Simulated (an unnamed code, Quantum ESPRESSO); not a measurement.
## YAu (Pm-3m): potentials for phonons

Wanted: the same phonon run on YAu (Pm-3m) at several levels.

Program: Quantum ESPRESSO 7.5. Level of theory: DFT LDA, scalar-relativistic, plane waves, PseudoDojo norm-conserving pseudopotentials. Results are calculated unless marked as measured.

Most raw output is cut from this account.

## (1) Set-up

Symmetry: Pm-3m, No. 221, cubic system. Conventional cell: a = 3.559 Å, b = 3.559 Å, c = 3.559 Å, α = 90.00°, β = 90.00°, γ = 90.00°. Y has 8 Au at 3.08 Å nearest. Nearest to Au lie 8 Y at 3.08 Å. Farther neighbours are not listed.

## (2) A first look

A cheap run with smearing and empty bands tells whether the crystal has a gap, which decides between fixed occupations and smearing later on.

Contents of probe.in:

```
&control
   calculation = 'scf'
   prefix = 'x'
   outdir = './tmp'
   pseudo_dir = './pseudo'
   tprnfor = .true.
   tstress = .true.
   verbosity = 'high'
/
&system
   ibrav = 0
   nat = 2
   ntyp = 2
   ecutwfc = 76.0
   occupations = 'smearing'
   smearing = 'gaussian'
   degauss = 0.01
/
&electrons
   conv_thr = 1.0d-07
   mixing_beta = 0.7
   electron_maxstep = 100
/
ATOMIC_SPECIES
 Y      88.9058  Y.upf
 Au    196.9666  Au.upf
CELL_PARAMETERS angstrom
     3.559000000    0.000000000    0.000000000
     0.000000000    3.559000000    0.000000000
     0.000000000    0.000000000    3.559000000
ATOMIC_POSITIONS crystal
 Y      0.500000000   0.500000000   0.500000000
 Au     0.000000000   0.000000000   0.000000000
K_POINTS automatic
 6 6 6 0 0 0
```

On the command line:

```bash
$ OMP_NUM_THREADS=1 mpirun -n 4 pw.x -nk 4 -in probe.in > probe.out
```

Numbers from this step:

```
volume per atom   : 22.54 Å³
pressure          : -3.393 GPa
gap on the k-mesh : 0 eV
```

No gap opens on this mesh, so smearing is kept; the start stands at -3.4 GPa.

## (3) Relaxation

Frequencies change by per cents with a per cent of volume, so the structure is first brought to rest at this level of theory.

Contents of relax.in:

```
&control
   calculation = 'vc-relax'
   prefix = 'x'
   outdir = './tmp'
   pseudo_dir = './pseudo'
   tprnfor = .true.
   tstress = .true.
   forc_conv_thr = 2.0d-05
   etot_conv_thr = 1.0d-07
   nstep = 40
/
&system
   ibrav = 0
   nat = 2
   ntyp = 2
   ecutwfc = 76.0
   occupations = 'smearing'
   smearing = 'mv'
   degauss = 0.02
/
&electrons
   conv_thr = 1.0d-11
   mixing_beta = 0.7
   electron_maxstep = 100
/
&ions
/
&cell
   press_conv_thr = 0.1
/
ATOMIC_SPECIES
 Y      88.9058  Y.upf
 Au    196.9666  Au.upf
CELL_PARAMETERS angstrom
     3.559000000    0.000000000    0.000000000
     0.000000000    3.559000000    0.000000000
     0.000000000    0.000000000    3.559000000
ATOMIC_POSITIONS crystal
 Y      0.500000000   0.500000000   0.500000000
 Au     0.000000000   0.000000000   0.000000000
K_POINTS automatic
 8 8 8 0 0 0
```

On the command line:

```bash
$ OMP_NUM_THREADS=1 mpirun -n 4 pw.x -nk 4 -in relax.in > relax.out
```

The steps of the relaxation:

```
step  energy less that of the first step (eV)  largest force (eV/Å)  pressure (GPa)  volume (Å³)
   1                                   0.0000                0.0000           -3.86        45.08
   2                                  -0.0163                0.0000           -2.04        44.20
   3                                  -0.0221                0.0000            0.15        43.25
   4                                  -0.0221                0.0000           -0.01        43.31
   5                                  -0.0221                0.0000            0.00        43.31
   6                                  -0.0220                0.0000           -0.01        43.31
```

```
conventional cell, symmetrised  before  after  change
                         a (Å)   3.559  3.512  -1.3 %
                         b (Å)   3.559  3.512  -1.3 %
                         c (Å)   3.559  3.512  -1.3 %
              volume (Å³/atom)   22.54  21.66  -3.9 %
```

The relaxed structure:

```
CELL_PARAMETERS angstrom
3.51186 0.00000 0.00000
0.00000 3.51186 0.00000
0.00000 0.00000 3.51186
ATOMIC_POSITIONS crystal
Y 0.50000 0.50000 0.50000
Au 0.00000 0.00000 0.00000
```

The last row of the table of steps is pw.x's closing run on a basis chosen anew for the final cell, so its energy can jump.

Read from the output:

- volume per atom: 21.66 Å³
- pressure: -0.009 GPa

The volume changes by -3.9 % from the cell with which this run began.

## (4) Self-consistent run for the response

Perturbation theory inherits every error of the wavefunctions, so the threshold is set near the limit of the arithmetic. Smearing stays on, as the first look found no gap above 0.3 eV.

Contents of scf.in:

```
&control
   calculation = 'scf'
   prefix = 'x'
   outdir = './tmp'
   pseudo_dir = './pseudo'
   tprnfor = .true.
   tstress = .true.
/
&system
   ibrav = 0
   nat = 2
   ntyp = 2
   ecutwfc = 76.0
   occupations = 'smearing'
   smearing = 'mv'
   degauss = 0.02
/
&electrons
   conv_thr = 1.0d-12
   mixing_beta = 0.7
   electron_maxstep = 100
/
ATOMIC_SPECIES
 Y      88.9058  Y.upf
 Au    196.9666  Au.upf
CELL_PARAMETERS angstrom
     3.511857857    0.000000000    0.000000000
     0.000000000    3.511857857    0.000000000
     0.000000000    0.000000000    3.511857857
ATOMIC_POSITIONS crystal
 Y      0.500000000   0.500000000   0.500000000
 Au     0.000000000   0.000000000   0.000000000
K_POINTS automatic
 8 8 8 0 0 0
```

On the command line:

```bash
$ OMP_NUM_THREADS=1 mpirun -n 4 pw.x -nk 4 -in scf.in > scf.out
```

Numbers from this step:

- pressure: -0.01 GPa

The cell stands at -0.01 GPa, close enough for phonons.

## (5) Zone-centre response

At q = 0 one unit cell holds all displacements; symmetry groups them into irreducible representations that are solved one by one. With smeared occupations no response to a homogeneous field can be asked.

Contents of ph.in:

```
phonons
&inputph
   prefix = 'x'
   outdir = './tmp'
   fildyn = 'g.dyn'
   tr2_ph = 1.0d-18
   alpha_mix(1) = 0.4
   nmix_ph = 8
/
0.000000000 0.000000000 0.000000000
```

On the command line:

```bash
$ OMP_NUM_THREADS=1 mpirun -n 4 ph.x -nk 4 -in ph.in > ph.out
```

Numbers from this step:

```yaml
largest_acoustic_frequency_at_the_zone_centre_before_the_sum_rule: -0.9 cm⁻¹
highest_optical_zone_centre_mode_no_lo_to_term: 112.0 cm⁻¹
lowest_optical_zone_centre_mode: 112.0 cm⁻¹
```

Optical modes; normalised displacements of the dynamical-matrix file. Modes at Γ, with each element's share of the kinetic energy:

```
mode  frequency (cm⁻¹)  symmetry  Y %  Au %
   1             112.0       T1u   69    31
   2             112.0       T1u   69    31
   3             112.0       T1u   69    31
```

Displacements in mode 2 (112.0 cm⁻¹), the largest set to 1:
```
Y1   0.00  0.00 -1.00
Au2  0.00  0.00  0.45
```

The acoustic modes at Γ come out as far as 0.9 cm⁻¹ from zero, where they should vanish, a small numerical error.

## (6) Zone-centre analysis

A rigid shift of the crystal must cost nothing, but grids and finite bases break this; the acoustic sum rule is imposed before the matrix is diagonalised again.

Contents of dynmat.in:

```
&input
   fildyn = 'g.dyn'
   asr = 'simple'
/
```

On the command line:

```bash
$ dynmat.x -in dynmat.in > dynmat.out
```

Zone-centre frequencies as printed; negative means imaginary. Modes:

```
mode  frequency (cm⁻¹)
   1                 0
   2                 0
   3                 0
   4               112
   5               112
   6               112
```

The rule moves no optical mode by more than 0.1 cm⁻¹.

## (7) Ground state, LDA, GBRV ultrasoft

The potential files change with the level, under the same file names as before.

This step: DFT LDA, scalar-relativistic, plane waves, GBRV ultrasoft pseudopotentials (Quantum ESPRESSO 7.5).

Edit scf.in of step 4 so:

```diff
@@ -12,3 +12,4 @@
    ntyp = 2
-   ecutwfc = 76.0
+   ecutwfc = 40.0
+   ecutrho = 240.0
    occupations = 'smearing'
@@ -33,2 +34,2 @@
 K_POINTS automatic
- 8 8 8 0 0 0
+ 10 10 10 0 0 0
```

On the command line:

```bash
$ OMP_NUM_THREADS=1 mpirun -n 4 pw.x -nk 4 -in scf.in > scf.out
```

Read from the output:

```
pressure : 0.15 GPa
```

## (8) Zone-centre response, LDA, GBRV ultrasoft

It starts from a fresh copy of the ground state of step 7.

ph.in is that of step 5.

On the command line:

```bash
$ OMP_NUM_THREADS=1 mpirun -n 4 ph.x -nk 4 -in ph.in > ph.out
```

Numbers from this step:

| Quantity | Value |
| --- | --- |
| largest acoustic frequency at the zone centre before the sum rule | -5.2 cm⁻¹ |
| highest optical zone-centre mode (no LO-TO term) | 107.4 cm⁻¹ |
| lowest optical zone-centre mode | 107.4 cm⁻¹ |

Optical modes; normalised displacements of the dynamical-matrix file. The modes at Γ (shares of kinetic energy by element, %):

```
mode  frequency (cm⁻¹)  symmetry  Y %  Au %
   1             107.4       T1u   69    31
   2             107.4       T1u   69    31
   3             107.4       T1u   69    31
```

The acoustic modes at Γ come out as far as 5.2 cm⁻¹ from zero, where they should vanish, a small numerical error.

## (9) Modes with the sum rule, LDA, GBRV ultrasoft

dynmat.in is that of step 6.

On the command line:

```bash
$ dynmat.x -in dynmat.in > dynmat.out
```

Numbers from this step:

```
highest optical zone-centre mode (no LO-TO term) : 107.5 cm⁻¹
lowest optical zone-centre mode                  : 107.5 cm⁻¹
```

Zone-centre frequencies as printed; negative means imaginary. Modes:

```
mode  frequency (cm⁻¹)
   1                 0
   2                 0
   3                 0
   4             107.5
   5             107.5
   6             107.5
```

With LDA and GBRV ultrasoft the highest optical mode lies at 107 cm⁻¹, -4.1 % from the first level, in the same cell.

## (10) All levels side by side

Simple sum rule. Levels:

```
functional                  potentials  ecutwfc (Ry)  volume (Å³/atom)  pressure (GPa)  gap (eV)  mode 4 (cm⁻¹)  mode 5 (cm⁻¹)  mode 6 (cm⁻¹)  mean ε∞
       LDA  PseudoDojo norm-conserving            76             21.66           -0.01         0            112            112            112        –
       LDA              GBRV ultrasoft            40             21.66            0.15         0          107.5          107.5          107.5        –
```

## (11) Cross-check with the unnamed code

A second program on the same cell, potentials, cutoff and meshes tests the implementation of the phonon response, not its convergence. Its k mesh is centred on Γ.

This step: DFT LDA, scalar-relativistic, plane waves, PseudoDojo norm-conserving pseudopotentials (unnamed code).

Contents of input.yaml:

```yaml
crystal:
  lattice:
    - [3.511857857, 0.0, 0.0]
    - [0.0, 3.511857857, 0.0]
    - [0.0, 0.0, 3.511857857]
  atoms:
    - { symbol: "Y", position: [0.5, 0.5, 0.5] }
    - { symbol: Au, position: [0.0, 0.0, 0.0] }
kpoints:
  mp_grid: { grid: [8, 8, 8] }
hamiltonian:
  xc: lda
  pseudopotentials: { kind: nc, accuracy: standard }
scf:
  occupations: { method: cold, width: 0.27211 }
output:
  eigenvalues: true
basis:
  ecutwfc: 1034.033
phonons:
  method: dfpt
```

On the command line:

```bash
$ dft run input.yaml --threads 4 --pin off --max-ram 8192MiB --backend cpu --events-out ev --progress --plain --runs-dir out
```

Wall time 13 s (4 threads); peak memory 0.81 GiB; 49 s of CPU time.

This step gave:

```
sum-rule residual before enforcement             : 4.11e-4 eV/Å²
highest optical zone-centre mode (no LO-TO term) : 111.9 cm⁻¹
lowest optical zone-centre mode                  : 111.9 cm⁻¹
```

## (12) Side by side: QE PseudoDojo and the unnamed code, PseudoDojo

Numbers from this step:

| Property | Result |
| --- | --- |
| root-mean-square difference | 0.09 cm⁻¹ |
| largest difference | 0.09 cm⁻¹ |

Frequencies side by side, by row:

```
q (reciprocal lattice)  mode  QE PseudoDojo (cm⁻¹)  unnamed, PseudoDojo (cm⁻¹)
                 0 0 0     1                     0                          0
                 0 0 0     2                     0                          0
                 0 0 0     3                     0                          0
                 0 0 0     4                   112                      111.9
                 0 0 0     5                   112                      111.9
                 0 0 0     6                   112                      111.9
```

At the zone centre the largest difference (acoustic modes at Γ apart) is 0.08 % of the highest mode.

## (13) Summary of results

| Item | Value |
| --- | --- |
| space group after relaxation | Pm-3m |
| volume per atom | 21.7 Å³ |
| highest optical zone-centre mode (no LO-TO term) | 112.0 cm⁻¹ |
| imaginary optical modes at the zone centre, first level (no q mesh in this session) | none |
| highest listed optical mode, LDA with PseudoDojo NC | 112.0 cm⁻¹ |
| highest listed optical mode, LDA with GBRV ultrasoft | 107.5 cm⁻¹ |
| largest difference from the unnamed code, PseudoDojo | 0.09 cm⁻¹ |

In words: All levels share one cell and span 4.2 % in the highest listed mode, with one functional throughout. The k meshes differ between levels, which adds to the spread. Left out of this account: PBEsol with PseudoDojo NC, since it is gradient-corrected and no frozen-mode check or second program bears its response out. What is said of the levels holds for those shown. At the LDA level the optical modes of YAu (Pm-3m) at the zone centre lie at 112 cm⁻¹. QE PseudoDojo and the unnamed code, PseudoDojo agree to 0.09 cm⁻¹ (0.08 % of the highest mode compared) on all solved modes but the acoustic ones at Γ, without the LO-TO term. These are harmonic frequencies at zero temperature: anharmonic shifts and linewidths and thermal expansion are left out. Spin-orbit coupling is left out, which can matter for the heavy elements here. In a metal the frequencies hang on the k mesh and the smearing, most of all near Kohn anomalies. The LDA runs differ in the fit of the correlation energy, Perdew-Zunger in some and Perdew-Wang in others.

[Host names and launcher messages were left out of these logs when they were recorded.]

[Logs are printed without paths, hosts, clocks, repeated set-up lines and the standing remarks that a program may print on its own settings, such as how far it seeks lower states.]

[Hosts, paths, dates, database ids (printed as entryN), source tags and the programs' standing remarks are cut or masked in the printed files.]
